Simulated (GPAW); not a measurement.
**How C absorbs and reflects light**

Aim: the dielectric function of C, and the optical constants that follow from it. The cell comes from an older database entry, whose edges can differ from later determinations, mostly by under a per cent.

Program: GPAW 26.7.0. Level of theory: DFT, LDA, plane-wave PAW (GPAW data sets), scalar-relativistic, RPA, optical limit. Results are calculated unless marked as measured.

The database entry behind the starting cell differs from later determinations by our own check (an axis about 1.2 % long against later determinations), so it need not match the best structure at ambient conditions.

## 1. Set-up

Symmetry: P6_3mc, No. 186, hexagonal system. The conventional cell has a = 2.470 Å, b = 2.470 Å, c = 6.790 Å, α = 90.00°, β = 90.00°, γ = 120.00°. C has 3 C at 1.43 Å nearest. C has 3 C at 1.43 Å nearest.

Structure file:

```xyz
4
Lattice="2.4700 0.0000 0.0000 -1.2350 2.1391 0.0000 0.0000 0.0000 6.7900" Properties=species:S:1:pos:R:3 pbc="T T T"
C     1.2350    0.7130    3.4289
C     0.0000    1.4261    0.0340
C     0.0000    0.0000    3.3950
C     0.0000    0.0000    0.0000
```

## 2. Bands for the response

At the fixed density, many empty bands are solved on the mesh of the response, since the spectrum sums over them.

This step: DFT, LDA, plane-wave PAW (GPAW data sets), scalar-relativistic, bands at fixed density (GPAW 26.7.0).

File nscf.py:

```python
from ase.dft.bandgap import bandgap
from gpaw import GPAW, FermiDirac

calc = GPAW('gs.gpw').fixed_density(kpts={'size': (15, 15, 5), 'gamma': True}, nbands=33, convergence={'bands': 27},
                                    occupations=FermiDirac(0.05), txt='nscf.txt')
print('gap (eV)', bandgap(calc, output=None)[0])
print('direct gap (eV)', bandgap(calc, direct=True, output=None)[0])
print('top band over the Fermi level (eV)', min(calc.get_eigenvalues(kpt=k)[26] for k in range(len(calc.get_ibz_k_points()))) - calc.get_fermi_level())
calc.write('full.gpw', mode='all')
```

Started as:

```
> OMP_NUM_THREADS=1 python nscf.py
```

Numbers of over 12 decimals in the logs are rounded to 6 here.

Output:

```text
Diagonalizing LCAO Hamiltonian
Converting LCAO to pw mode
convergence criteria:
- Maximum integral of absolute [eigenst]ate change: 4e-08 eV^2 / valence electron
maximum number of iterations: 150

SCF iterations
|iter     |      energy | eigst |  dens |
|iter:   1||             | +2.84 |       |
|iter:   2||             | +1.36 |       |
|iter:   3||             | -0.43 |       |
|iter:   4||             | -1.98 |       |
|iter:   5||             | -3.43 |       |
|iter:   6||             | -4.55 |       |
|iter:   7||             | -5.58 |       |
|iter:   8||             | -6.47 |       |
|iter:   9||             | -7.30 |       |
|iter:  10||             | -7.86c|       |
SCF steps: 10
  __  _  _
 | _ |_)|_||  |
 |__||  | ||/\| - 26.7.0

Versions:
  Python: 3.12.14
  ASE:    3.29.0
  Numpy:  2.5.5
  Scipy:  1.18.1
  Libxc:  7.0.0

Input parameters:
  mode=PW(ecut=500.0),
  convergence={'bands': 27},
  gpts=array([14, 14, 36]),
  kpts=MonkhorstPack(size=(15, 15, 5), gamma=True),
  maxiter=150,
  nbands=33,
  occupations=Occupations(name='fermi-dirac', width=0.05, fixmagmom=False),
  parallel={},
  xc=XC(name='LDA')

--- standard output ---
gap (eV) 0.0
direct gap (eV) 0.0
top band over the Fermi level (eV) 26.107456
```

The job ended after 63 s (1 thread of Arm Neoverse V1, shared host; peak memory 0.21 GiB).

## 3. Dielectric function, RPA

Transitions between filled and empty bands, summed over the zone, give the optical response, so mesh, band count and broadening shape it.

The induced potential is part of this response.

This step: DFT, LDA, plane-wave PAW (GPAW data sets), scalar-relativistic, RPA, optical limit (GPAW 26.7.0).

File df.py:

```python
from gpaw.response.df import DielectricFunction

df = DielectricFunction('full.gpw', frequencies={'type': 'nonlinear', 'domega0': 0.03, 'omega2': 8},
                        ecut=50,
                        eta=0.15,
                        nbands=27,
                        rate=0.05,
                        txt='df.txt')
for direction in ['x', 'z']:
    df.get_dielectric_function(xc='RPA', direction=direction, filename=f'df_{direction}.csv')
```

Started as:

```
> OMP_NUM_THREADS=1 python df.py
```

Output:

```text
Using integrator: PointIntegrator
NonLinearFrequencyDescriptor(from 0.000 to 51.418 eV, 469 points)
Nonperiodic BCs:  [False False False]
Using integrator: PointIntegrator
NonLinearFrequencyDescriptor(from 0.000 to 51.418 eV, 469 points)
Nonperiodic BCs:  [False False False]
Using integrator: PointIntegrator

Calculating chi0 body with:
    Ground state adapter containing:
    Number of spins: 1
    Number of kpoints: 1125
    Number of irreducible kpoints: 119
    Number of completely occupied states: 6
    Number of partially occupied states: 10

    Linear response parametrization:
    q_c: [0.0, 0.0, 0.0]
    Number of frequency points: 469
    Planewave cutoff: 50.0
    Number of bands: 27
    Number of planewaves: 37
    Broadening (eta): 0.15

Integrating chi0 body.

Symmetries of q_c:
    Direct symmetries (Uq -> q): 6
    Indirect symmetries (TUq -> q): 6
In total 12 allowed symmetries.

119 groups of equivalent kpoints. 89.422222% reduction.

Integral kind: spectral function

Calculating chi0 optical extensions with:
    Ground state adapter containing:
    Number of spins: 1
    Number of kpoints: 1125
    Number of irreducible kpoints: 119
    Number of completely occupied states: 6
    Number of partially occupied states: 10

    Linear response parametrization:
    Number of frequency points: 469
    Planewave cutoff: 50.0
    Number of bands: 27
    Number of planewaves: 37
    Broadening (eta): 0.15
Integrating chi0 head and wings.

Symmetries of q_c:
    Direct symmetries (Uq -> q): 6
    Indirect symmetries (TUq -> q): 6
In total 12 allowed symmetries.

119 groups of equivalent kpoints. 89.422222% reduction.

Integral kind: spectral function wings

Calculating drude chi0 with:
    Number of frequency points:469
    Plasma frequency decay rate: 0.05 eV

    Ground state adapter containing:
    Number of spins: 1
    Number of kpoints: 1125
    Number of irreducible kpoints: 119
    Number of completely occupied states: 6
    Number of partially occupied states: 10

Symmetries of q_c:
    Direct symmetries (Uq -> q): 6
    Indirect symmetries (TUq -> q): 6
In total 12 allowed symmetries.

119 groups of equivalent kpoints. 89.422222% reduction.

Integral kind: intraband
Plasma frequency:
[[0.78+0.j 0.  +0.j 0.  +0.j]
 [0.  +0.j 0.78+0.j 0.  +0.j]
 [0.  +0.j 0.  +0.j 0.34+0.j]]
```

Run time: 12 s. Hardware: 1 thread; peak memory 0.19 GiB.

This step gave:

```
centre of weight of the strongest loss peak in the window : 6.861 eV
```

Some rows of df_x.csv (energy; Re and Im without local fields; Re and Im with them):

```text
0.000000, 433.246359, 0.000000, 433.100477, 0.000000
0.429336, -10.437840, 64.589633, -10.539746, 64.582357
0.878195, -8.720878, 11.819374, -8.836632, 11.810457
1.347938, 9.676963, 8.827506, 9.535720, 8.800482
1.840057, 2.969296, 10.408958, 2.847093, 10.367683
2.356191, 5.806322, 7.581408, 5.670532, 7.520480
2.898142, 2.848806, 9.530059, 2.739749, 9.428508
3.467895, 3.781209, 8.598171, 3.678506, 8.483832
4.067647, -3.674749, 13.397946, -3.562325, 13.268893
4.699832, -4.163642, 4.403785, -4.153249, 4.372563
5.367152, -2.446035, 2.907330, -2.443583, 2.882548
6.072622, -0.652167, 1.378097, -0.675641, 1.353291
6.819608, 0.241824, 0.963898, 0.210533, 0.940191
7.611886, 1.023160, 0.627010, 0.980605, 0.605394
8.453705, 1.766169, 0.376510, 1.705518, 0.358353
9.349861, 2.670035, 0.291275, 2.567755, 0.269553
10.305790, 3.807641, 0.461156, 3.619172, 0.405788
11.327680, 5.622280, 2.505846, 5.364185, 2.000948
12.422601, 4.244459, 3.400180, 4.424495, 3.214245
13.598673, 3.235106, 8.509672, 3.720040, 8.327389
```

The Im ε has structure finer than the step of the table below, so its rows give means over 0.25 eV, whole bins alone (the curve runs from 0.305 to 14.0 eV). Peaks (eV: height): E ∥ x 1.556: 16.3, 2.741: 12.0, 3.893: 15.7, 13.686: 8.81; E ∥ z 3.594: 1.01, 11.103: 6.34, 12.833: 3.77.

Sum at mesh points, not converged in k. The Im ε by photon energy; means over each step:

| photon energy (eV) | E ∥ x | E ∥ z |
| --- | --- | --- |
| 0.50 | 56.3 | 0.119 |
| 0.75 | 22.6 | 0.0533 |
| 1.00 | 8.32 | 0.0541 |
| 1.25 | 7.19 | 0.0931 |
| 1.50 | 14.2 | 0.247 |
| 1.75 | 11.3 | 0.409 |
| 2.00 | 8.15 | 0.681 |
| 2.25 | 6.72 | 0.550 |
| 2.50 | 7.76 | 0.589 |
| 2.75 | 11.2 | 0.544 |
| 3.00 | 8.68 | 0.417 |
| 3.25 | 9.39 | 0.569 |
| 3.50 | 8.76 | 0.882 |
| 3.75 | 12.7 | 0.835 |
| 4.00 | 14.3 | 0.783 |
| 4.25 | 9.81 | 0.578 |
| 4.50 | 7.14 | 0.461 |
| 4.75 | 4.31 | 0.362 |
| 5.00 | 3.90 | 0.251 |
| 5.25 | 3.43 | 0.183 |
| 5.50 | 2.49 | 0.201 |
| 5.75 | 1.79 | 0.171 |
| 6.00 | 1.34 | 0.126 |
| 6.25 | 1.38 | 0.135 |
| 6.50 | 1.13 | 0.109 |
| 6.75 | 0.926 | 0.100 |
| 7.00 | 0.825 | 0.101 |
| 7.25 | 0.553 | 0.0829 |
| 7.50 | 0.616 | 0.103 |
| 7.75 | 0.524 | 0.0901 |
| 8.00 | 0.439 | 0.0927 |
| 8.25 | 0.421 | 0.119 |
| 8.50 | 0.335 | 0.135 |
| 8.75 | 0.291 | 0.138 |
| 9.00 | 0.313 | 0.167 |
| 9.25 | 0.288 | 0.199 |
| 9.50 | 0.285 | 0.265 |
| 9.75 | 0.349 | 0.422 |
| 10.00 | 0.366 | 0.779 |
| 10.25 | 0.391 | 1.98 |
| 10.50 | 0.434 | 3.03 |
| 10.75 | 0.595 | 3.16 |
| 11.00 | 1.04 | 5.25 |
| 11.25 | 1.78 | 5.90 |
| 11.50 | 2.46 | 5.68 |
| 11.75 | 2.92 | 3.91 |
| 12.00 | 4.15 | 2.74 |
| 12.25 | 4.26 | 2.05 |
| 12.50 | 3.59 | 2.25 |
| 12.75 | 4.69 | 3.33 |
| 13.00 | 6.18 | 3.29 |
| 13.25 | 6.02 | 2.28 |
| 13.50 | 7.33 | 1.56 |
| 13.75 | 8.56 | 1.24 |

Values under 1 per cm are given as 1; sum at mesh points, not converged in k. Table of absorption coefficient by photon energy:

| photon energy (eV) | E ∥ x (1/cm) | E ∥ z (1/cm) |
| --- | --- | --- |
| 0.5 | 2.9e5 | 1741 |
| 1.0 | 2.3e5 | 1605 |
| 1.5 | 3.1e5 | 10892 |
| 2.0 | 3.8e5 | 42683 |
| 2.5 | 3.1e5 | 44626 |
| 3.0 | 5.0e5 | 38014 |
| 3.5 | 5.7e5 | 93021 |
| 4.0 | 1.2e6 | 1.1e5 |
| 4.5 | 1.2e6 | 72758 |
| 5.0 | 9.5e5 | 41105 |
| 5.5 | 9.2e5 | 38375 |
| 6.0 | 6.6e5 | 23656 |
| 6.5 | 5.8e5 | 22544 |
| 7.0 | 4.2e5 | 22509 |
| 7.5 | 2.4e5 | 24633 |
| 8.0 | 1.5e5 | 21283 |
| 8.5 | 1.1e5 | 32683 |
| 9.0 | 95502 | 40585 |
| 9.5 | 81306 | 62185 |
| 10.0 | 1.0e5 | 1.6e5 |
| 10.5 | 1.1e5 | 7.3e5 |
| 11.0 | 2.6e5 | 1.2e6 |
| 11.5 | 5.9e5 | 1.9e6 |
| 12.0 | 1.0e6 | 1.4e6 |
| 12.5 | 9.4e5 | 9.3e5 |
| 13.0 | 1.7e6 | 1.7e6 |
| 13.5 | 2.0e6 | 1.2e6 |

The loss function −Im 1/ε at q → 0 has structure finer than the step of the table below, so its rows give means over 0.5 eV, whole bins alone (the curve runs from 0.305 to 14.0 eV). Peaks (eV: height): E ∥ x 7.10: 1.22; E ∥ z 4.11: 0.161, 12.26: 0.450, 13.69: 0.745.

Sum at mesh points, not converged in k. The loss function −Im 1/ε at q → 0 by energy loss; means over each step:

| energy loss (eV) | E ∥ x | E ∥ z |
| --- | --- | --- |
| 1.0 | 0.0908 | 0.00748 |
| 1.5 | 0.0613 | 0.0261 |
| 2.0 | 0.106 | 0.0718 |
| 2.5 | 0.0739 | 0.0782 |
| 3.0 | 0.0915 | 0.0630 |
| 3.5 | 0.0869 | 0.112 |
| 4.0 | 0.0699 | 0.137 |
| 4.5 | 0.0985 | 0.0975 |
| 5.0 | 0.174 | 0.0554 |
| 5.5 | 0.230 | 0.0354 |
| 6.0 | 0.496 | 0.0234 |
| 6.5 | 0.849 | 0.0176 |
| 7.0 | 1.05 | 0.0139 |
| 7.5 | 0.499 | 0.0122 |
| 8.0 | 0.231 | 0.0107 |
| 8.5 | 0.109 | 0.0128 |
| 9.0 | 0.0597 | 0.0131 |
| 9.5 | 0.0390 | 0.0160 |
| 10.0 | 0.0348 | 0.0293 |
| 10.5 | 0.0284 | 0.0818 |
| 11.0 | 0.0395 | 0.102 |
| 11.5 | 0.0688 | 0.180 |
| 12.0 | 0.0922 | 0.364 |
| 12.5 | 0.107 | 0.312 |
| 13.0 | 0.104 | 0.312 |
| 13.5 | 0.106 | 0.627 |

The Im ε, E ∥ x has structure finer than the step of the table below, so its rows give means over 0.25 eV, whole bins alone (the curve runs from 0.305 to 14.0 eV). Peaks (eV: height): without local fields 1.556: 16.4, 2.741: 12.2, 3.893: 16.0, 12.102: 5.57, 13.686: 8.91; with local fields 1.556: 16.3, 2.741: 12.0, 3.893: 15.7, 13.686: 8.81.

Sum at mesh points, not converged in k. Im ε, E ∥ x against photon energy; means over each step:

| photon energy (eV) | without local fields | with local fields |
| --- | --- | --- |
| 0.50 | 56.3 | 56.3 |
| 0.75 | 22.6 | 22.6 |
| 1.00 | 8.33 | 8.32 |
| 1.25 | 7.21 | 7.19 |
| 1.50 | 14.3 | 14.2 |
| 1.75 | 11.4 | 11.3 |
| 2.00 | 8.19 | 8.15 |
| 2.25 | 6.78 | 6.72 |
| 2.50 | 7.83 | 7.76 |
| 2.75 | 11.3 | 11.2 |
| 3.00 | 8.79 | 8.68 |
| 3.25 | 9.52 | 9.39 |
| 3.50 | 8.89 | 8.76 |
| 3.75 | 12.9 | 12.7 |
| 4.00 | 14.5 | 14.3 |
| 4.25 | 9.89 | 9.81 |
| 4.50 | 7.18 | 7.14 |
| 4.75 | 4.34 | 4.31 |
| 5.00 | 3.95 | 3.90 |
| 5.25 | 3.46 | 3.43 |
| 5.50 | 2.51 | 2.49 |
| 5.75 | 1.81 | 1.79 |
| 6.00 | 1.37 | 1.34 |
| 6.25 | 1.41 | 1.38 |
| 6.50 | 1.15 | 1.13 |
| 6.75 | 0.948 | 0.926 |
| 7.00 | 0.845 | 0.825 |
| 7.25 | 0.569 | 0.553 |
| 7.50 | 0.638 | 0.616 |
| 7.75 | 0.543 | 0.524 |
| 8.00 | 0.458 | 0.439 |
| 8.25 | 0.441 | 0.421 |
| 8.50 | 0.352 | 0.335 |
| 8.75 | 0.308 | 0.291 |
| 9.00 | 0.335 | 0.313 |
| 9.25 | 0.310 | 0.288 |
| 9.50 | 0.311 | 0.285 |
| 9.75 | 0.385 | 0.349 |
| 10.00 | 0.408 | 0.366 |
| 10.25 | 0.442 | 0.391 |
| 10.50 | 0.503 | 0.434 |
| 10.75 | 0.716 | 0.595 |
| 11.00 | 1.30 | 1.04 |
| 11.25 | 2.25 | 1.78 |
| 11.50 | 3.06 | 2.46 |
| 11.75 | 3.60 | 2.92 |
| 12.00 | 4.85 | 4.15 |
| 12.25 | 4.45 | 4.26 |
| 12.50 | 3.85 | 3.59 |
| 12.75 | 5.06 | 4.69 |
| 13.00 | 6.38 | 6.18 |
| 13.25 | 6.07 | 6.02 |
| 13.50 | 7.52 | 7.33 |
| 13.75 | 8.58 | 8.56 |

Sum at mesh points, not converged in k. Reflectivity at normal incidence against photon energy; read off at these points:

| photon energy (eV) | E ∥ x (%) | E ∥ z (%) |
| --- | --- | --- |
| 0.500 | 71.9 | 4.49 |
| 0.750 | 71.3 | 5.67 |
| 1.000 | 47.3 | 6.26 |
| 1.250 | 29.6 | 6.80 |
| 1.500 | 43.9 | 7.42 |
| 1.591 | 46.5 | 7.37 |
| 1.750 | 39.8 | 7.57 |
| 2.000 | 35.0 | 7.37 |
| 2.250 | 28.9 | 6.16 |
| 2.500 | 30.7 | 6.64 |
| 2.750 | 40.0 | 5.58 |
| 3.000 | 33.3 | 5.73 |
| 3.250 | 36.0 | 6.99 |
| 3.500 | 33.3 | 7.16 |
| 3.750 | 40.7 | 5.38 |
| 4.000 | 51.4 | 5.52 |
| 4.250 | 52.4 | 3.86 |
| 4.500 | 57.1 | 3.93 |
| 4.607 | 58.7 | 3.76 |
| 4.750 | 54.2 | 3.80 |
| 5.000 | 45.8 | 3.68 |
| 5.250 | 49.3 | 4.05 |
| 5.500 | 48.5 | 4.45 |
| 5.750 | 47.3 | 4.38 |
| 6.000 | 36.9 | 4.74 |
| 6.250 | 26.9 | 4.94 |
| 6.500 | 26.2 | 5.11 |
| 6.750 | 14.1 | 5.49 |
| 7.000 | 11.7 | 5.65 |
| 7.250 | 3.39 | 6.04 |
| 7.500 | 2.35 | 6.35 |
| 7.750 | 1.46 | 6.68 |
| 8.000 | 1.36 | 7.14 |
| 8.250 | 1.88 | 7.63 |
| 8.500 | 2.27 | 8.05 |
| 8.750 | 3.33 | 8.67 |
| 9.000 | 4.25 | 9.43 |
| 9.250 | 5.04 | 10.3 |
| 9.500 | 6.23 | 11.5 |
| 9.750 | 7.34 | 13.1 |
| 10.000 | 8.27 | 15.4 |
| 10.250 | 9.54 | 19.1 |
| 10.500 | 11.0 | 18.6 |
| 10.750 | 13.0 | 20.0 |
| 11.000 | 15.3 | 25.5 |
| 11.250 | 17.4 | 26.5 |
| 11.500 | 18.8 | 30.7 |
| 11.556 | 19.0 | 31.3 |
| 11.750 | 19.5 | 28.7 |
| 12.000 | 23.0 | 21.4 |
| 12.102 | 24.3 | 19.6 |
| 12.250 | 21.2 | 13.4 |
| 12.500 | 20.1 | 11.6 |
| 12.750 | 23.6 | 18.3 |
| 13.000 | 28.3 | 25.2 |
| 13.084 | 28.7 | 25.5 |
| 13.250 | 26.2 | 24.4 |
| 13.500 | 30.5 | 18.2 |
| 13.750 | 36.4 | 10.5 |

From ε follow the optical constants at some laser and lamp lines:

| wavelength (nm) | n x | k x | R (%) x | 1/α x | n z | k z | R (%) z | 1/α z |
| --- | --- | --- | --- | --- | --- | --- | --- | --- |
| 800 | 3.41 | 2.383 | 45.7 | 27 nm | 1.74 | 0.087 | 7.4 | 734 nm |
| 633 | 2.31 | 1.960 | 37.6 | 26 nm | 1.73 | 0.200 | 7.6 | 252 nm |
| 532 | 2.76 | 1.349 | 30.8 | 31 nm | 1.64 | 0.154 | 6.2 | 275 nm |
| 405 | 2.60 | 1.606 | 33.1 | 20 nm | 1.63 | 0.117 | 6.0 | 276 nm |
| 308 | 2.43 | 2.917 | 52.1 | 8.4 nm | 1.53 | 0.273 | 5.5 | 90 nm |
| 248 | 1.03 | 1.864 | 45.8 | 11 nm | 1.47 | 0.081 | 3.7 | 243 nm |
| 193 | 0.68 | 0.944 | 27.0 | 16 nm | 1.58 | 0.038 | 5.0 | 400 nm |

In reflection the computed colour is faintly violet: x = 0.307, y = 0.304, luminous reflectivity 18 %.

## 4. Results

```json
{
  "centre of weight of the strongest loss peak in the window, first axis": "6.86 eV"
}
```

What this shows: At this level (LDA, RPA) C is a metal. The mesh is too coarse to trust the carriers' weight, the reflectivity or the colour to better than tens of per cent. In reflection the computed colour is faintly violet: x = 0.307, y = 0.304, luminous reflectivity 18 %. The carriers' damping of 0.05 eV is typed, not computed; it shapes the response at the lowest energies. GPAW's carrier term has the form −ωp²/(ω + i·rate)², which damps like twice the rate and fails at low energy, so the curves leave the lowest energies out. The sum runs over mesh points 0.20 Å⁻¹ apart with no interpolation, so peaks are partly noise of the mesh, and the Drude plasma energy, a sum over the Fermi surface, isn't converged.

[Machine, clock and banner lines and Python warnings are left out of the logs.]

[Logs are printed without paths, hosts, clocks, repeated set-up lines and the standing remarks that a program may print on its own settings, such as how far it seeks lower states.]

[Hosts, paths, dates, database ids (printed as entryN), source tags and the programs' standing remarks are cut or masked in the printed files.]
